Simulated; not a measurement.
# KF (Carobbiite): what the settings do to the optical spectrum, part 2 of 2

Aim: to see which settings the spectrum of KF (Carobbiite) depends on, and what each costs.

DFT, PBE, plane-wave PAW, default files, scalar-relativistic, independent-particle optical response without local fields.

So far, electronic dielectric constant ε∞, mean over x, y and z (by symmetry where fewer were run): step 2 (spectrum) 2.11.

## (6) Spin-orbit coupling

Does spin-orbit coupling matter here? It needs spinor wave functions, so it costs several times more.

This step: DFT, PBE, plane-wave PAW, default files, with spin-orbit coupling, independent-particle optical response without local fields.

Contents of input.yaml:

```yaml
crystal:
  lattice:
    - [0.0, 2.67185, 2.67185]
    - [2.67185, 0.0, 2.67185]
    - [2.67185, 2.67185, 0.0]
  atoms:
    - { symbol: K, position: [0.0, 0.0, 0.0] }
    - { symbol: F, position: [0.5, 0.5, 0.5] }
kpoints:
  mp_grid: { grid: [7, 7, 7] }
scf:
  occupations: { method: fixed }
hamiltonian:
  xc: pbe
  pseudopotentials: { kind: paw_fr }
magnetization:
  noncollinear: true
  spin_orbit: true
output:
  optics:
    e_range: [0, 15]
    de: 0.05
    sigma: 0.1
    nscf_kmesh: { grid: [10, 10, 10] }
    bands: { spectra_wanted_up_to: 15 }
```

Run with:

```sh
dft run input.yaml --threads 2 --pin off --max-ram 5120MiB --backend cpu --events-out ev --progress --plain --runs-dir out
```

Numbers of over 12 decimals in the logs are rounded to 6 here.

Output:

```text
[...]
Crystal: 2 atoms, lattice volume = 38.148 Å³
Basis set: ecut = 420 eV, 725 PW (Γ)
Bands: 24, of which v1, the nominal top of the filled ones, is band 16 counted from 1 (15 counted from 0)
[...]
k-points: 20 of 343
[...]
SCF 1 converged in 10 iterations: F = -2348.823165 eV  dr2 = 9.64e-12
[...]
SCF converged after 10 iterations
Magnetization: |M| = 0.0000 μB,  M = (+0.0000, +0.0000, +0.0000) μB
[...]
Free energy (F): -2348.823165 eV
[...]
Fermi energy:    1.482562 eV
[...]
(head of the table of spectra)
# eps_inf(xx yy zz) = 2.105018 2.105018 2.105018
# eps_inf_bands = all
# eps_inf_summed_bands(xx yy zz) = 2.009995 2.009995 2.009995
# eps_inf_completed(xx yy zz) = 2.105018 2.105018 2.105018
# k_sum = mesh_cells
# eps2_relative_error = 0.0006
# eps_inf_relative_error = 0.0041
# f_sum_n_eff(xx yy zz) = 8.095002 8.095002 8.095002 of n_electrons = 16.000000
# f_sum_n_eff_momentum_only(xx yy zz) = 8.479838 8.479838 8.479838
# n_bands = 39
# n_bands_set_by = photon_energy
# valid_up_to_ev = 23.014913
# evaluated_top_ev = 53.200000
# all_electron_strengths = true
# band_completion = completed
# lanczos_steps = 9
# wanted_up_to_ev = 15.000000
# change_inside_cells = 0.0003 (estimated)
```

Run time: 29 s. Hardware: 2 threads of Intel Xeon Platinum 8488C (Sapphire Rapids), shared host; peak memory 0.9 GiB; 56 s of CPU time.

Read-outs, printed or worked out from the files:

| Property | Result |
| --- | --- |
| electronic dielectric constant ε∞, mean over x, y and z (by symmetry where fewer were run) | 2.105 |
| absorption onset, first axis (α over 10⁴ cm⁻¹, or the direct gap if that lies higher) | 6.170 eV |
| least direct gap on the mesh | 6.161 eV |
| bands summed | 39 |
| spectra valid up to | 23.01 eV |
| program's estimate of the k-sum error in Im epsilon | 0.06 % |
| electrons in the f-sum | 8.095 |

The runs together. Table of Im ε by photon energy; read off at these points:

```
photon energy (eV)  base run  spin-orbit coupling
              5.50         0                    0
              6.00    3.6e-4               5.8e-4
              6.50     0.279                0.278
              7.00     0.413                0.413
              7.50     0.495                0.495
              8.00     0.559                0.559
              8.50     0.891                0.891
              9.00      1.15                 1.15
              9.50      1.39                 1.39
             10.00      1.64                 1.64
             10.40      2.06                 2.05
             10.50      1.85                 1.84
             11.00     0.329                0.333
             11.50      1.27                 1.27
             11.80      1.67                 1.67
             12.00      1.30                 1.29
             12.50     0.810                0.810
             13.00      1.01                 1.01
             13.50      1.39                 1.39
             14.00     0.840                0.834
             14.50     0.200                0.200
             15.00      1.09                 1.08
             15.50     0.582                    -
             16.00     0.805                    -
             16.50     0.414                    -
             17.00     0.409                    -
             17.50     0.463                    -
             18.00      1.15                    -
             18.50      2.51                    -
             18.80      3.30                    -
             19.00      2.53                    -
             19.50      2.27                    -
             20.00     0.836                    -
             20.50     0.855                    -
             21.00      2.72                    -
             21.30      4.74                    -
             21.50      2.59                    -
             22.00      2.29                    -
             22.50      2.37                    -
             22.85      3.04                    -
             23.00      2.94                    -
             23.50      2.48                    -
             24.00      1.24                    -
             24.50      1.16                    -
             25.00      1.04                    -
```

ε∞ stays at 2.11, the least direct gap goes from 6.18 to 6.16 eV and the onset hardly moves (6.181 to 6.170 eV), at 3.6 times the base run's time.

## (7) Functional LDA

The cell stays as it is, so only the potential changes with the functional.

This step: DFT, LDA, plane-wave PAW, default files, scalar-relativistic, independent-particle optical response without local fields.

input.yaml, the sections that differ from step 6:

```yaml
hamiltonian:
  xc: lda
  pseudopotentials: { kind: paw }
output:
  optics:
    e_range: [0, 25]
    de: 0.05
    sigma: 0.1
    nscf_kmesh: { grid: [10, 10, 10] }
    bands: auto
# crystal, kpoints, scf: as in step 6
# magnetization: removed
```

Output:

```text
[...]
Crystal: 2 atoms, lattice volume = 38.148 Å³
Basis set: ecut = 420 eV, 725 PW (Γ)
Bands: 12, of which v1, the nominal top of the filled ones, is band 8 counted from 1 (7 counted from 0)
[...]
k-points: 20 of 343
[...]
SCF 1 converged in 8 iterations: F = -2292.733311 eV  dr2 = 5.78e-13
[...]
SCF converged after 8 iterations
Free energy (F): -2292.733311 eV
[...]
Fermi energy:    1.008058 eV
[...]
(head of the table of spectra)
# eps_inf(xx yy zz) = 2.166771 2.166771 2.166771
# eps_inf_bands = all
# eps_inf_summed_bands(xx yy zz) = 2.142742 2.142742 2.142742
# eps_inf_completed(xx yy zz) = 2.166771 2.166771 2.166771
# k_sum = mesh_cells
# eps2_relative_error = 0.0006
# eps_inf_relative_error = 0.0038
# f_sum_n_eff(xx yy zz) = 10.435610 10.435610 10.435610 of n_electrons = 16.000000
# f_sum_n_eff_momentum_only(xx yy zz) = 10.080968 10.080968 10.080968
# n_bands = 39
# n_bands_set_by = photon_energy
# valid_up_to_ev = 45.753943
# evaluated_top_ev = 78.250000
# all_electron_strengths = true
# band_completion = completed
# lanczos_steps = 6
# wanted_up_to_ev = 31.262776
# change_inside_cells = 0.0001 (estimated)
```

The job ended after 7.7 s (2 threads; peak memory 0.67 GiB).

This step gave:

* electronic dielectric constant ε∞, mean over x, y and z (by symmetry where fewer were run): 2.167
* absorption onset, first axis (α over 10⁴ cm⁻¹, or the direct gap if that lies higher): 5.808 eV
* main peak of Im epsilon, first axis: 20.91 eV
* least direct gap on the mesh: 5.808 eV
* spectra valid up to: 45.75 eV
* electrons in the f-sum: 10.44

The Im ε has structure finer than the step of the table below, so its rows give means over 1 eV, whole bins alone (the curve runs from 0 to 25 eV). Peaks (eV: height): base run 10.4: 2.06, 11.8: 1.67, 13.6: 1.42, 15.1: 1.10, 18.8: 3.30, 21.3: 4.74, 22.9: 3.04; functional LDA 10.2: 2.11, 11.7: 1.64, 13.5: 1.39, 14.8: 1.23, 18.2: 3.09, 20.9: 4.55, 22.5: 2.86.

The runs together. The Im ε by photon energy; means over each step:

```
photon energy (eV)  base run  functional LDA
                 5         0               0
                 6    0.0622           0.204
                 7     0.405           0.506
                 8     0.603           0.786
                 9      1.14            1.33
                10      1.66            1.72
                11     0.845           0.692
                12      1.16            1.09
                13      1.03            1.06
                14     0.740           0.762
                15     0.529           0.767
                16     0.671           0.678
                17     0.416           0.579
                18      1.19            2.31
                19      2.63            1.96
                20      1.18           0.904
                21      2.65            2.87
                22      2.26            2.35
                23      2.68            2.38
                24      1.55            1.34
```

ε∞ goes from 2.11 to 2.17, the least direct gap goes from 6.18 to 5.81 eV, the onset goes from 6.18 to 5.81 eV and the main peak goes from 21.3 to 20.9 eV, at about the same cost.

## (8) Runs side by side

Missteps, static runs and runs along another axis are left out of this table.

Times are for 2 threads of Intel Xeon Platinum 8488C (Sapphire Rapids), shared host. The series side by side:

```
no.                              run  electronic dielectric constant ε∞, mean over x, y and z (by symmetry where fewer were run)  absorption onset, first axis (α over 10⁴ cm⁻¹, or the direct gap if that lies higher) (eV)  least direct gap on the mesh (eV)   time  memory (GiB)
  1                         spectrum                                                                                       2.105                                                                                       6.181                              6.181  8.1 s          0.67
  2            norm-conserving files                                                                                       2.112                                                                                       6.173                              6.173   14 s           0.8
  3  bands of the ground state alone                                                                                       1.855                                                                                       6.181                              6.181    3 s          0.51
  4              spin-orbit coupling                                                                                       2.105                                                                                       6.170                              6.161   29 s           0.9
  5                   functional LDA                                                                                       2.167                                                                                       5.808                              5.808  7.7 s          0.67
```

## (9) Outcome

| Property | Result |
| --- | --- |
| electronic dielectric constant ε∞, mean over x, y and z (by symmetry where fewer were run) (independent particles) | 2.11 |
| absorption onset, first axis (α over 10⁴ cm⁻¹, or the direct gap if that lies higher) | 6.18 eV |
| main peak of Im epsilon, first axis | 21.3 eV |

**Reading.** ε∞, missteps apart, moves most in “bands of the ground state alone, against the summed bands alone” (-11 %) and “functional LDA” (+3 %). It changes by under 1 % in “norm-conserving files” and “spin-orbit coupling”. Absorption passes 10⁴ cm⁻¹ from the direct gap on, 6.18 eV, in the ultraviolet, so the visible is passed. Across the runs of step 8 the electronic dielectric constant ε∞, mean over x, y and z (by symmetry where fewer were run) runs from 1.86 (bands of the ground state alone) to 2.17 (functional LDA), while the wall time spans a factor of 9.8. Excitons and phonon-assisted transitions are missing, and so are local fields; PBE gaps are as a rule too small, which pulls the onset down and ε∞ up. In the base run ε includes the program's bounded estimate of what the bands above those summed add.

[Logs are printed without paths, hosts, clocks, repeated set-up lines and the standing remarks that a program may print on its own settings, such as how far it seeks lower states.]

[Hosts, paths, dates, database ids (printed as entryN), source tags and the programs' standing remarks are cut or masked in the printed files.]
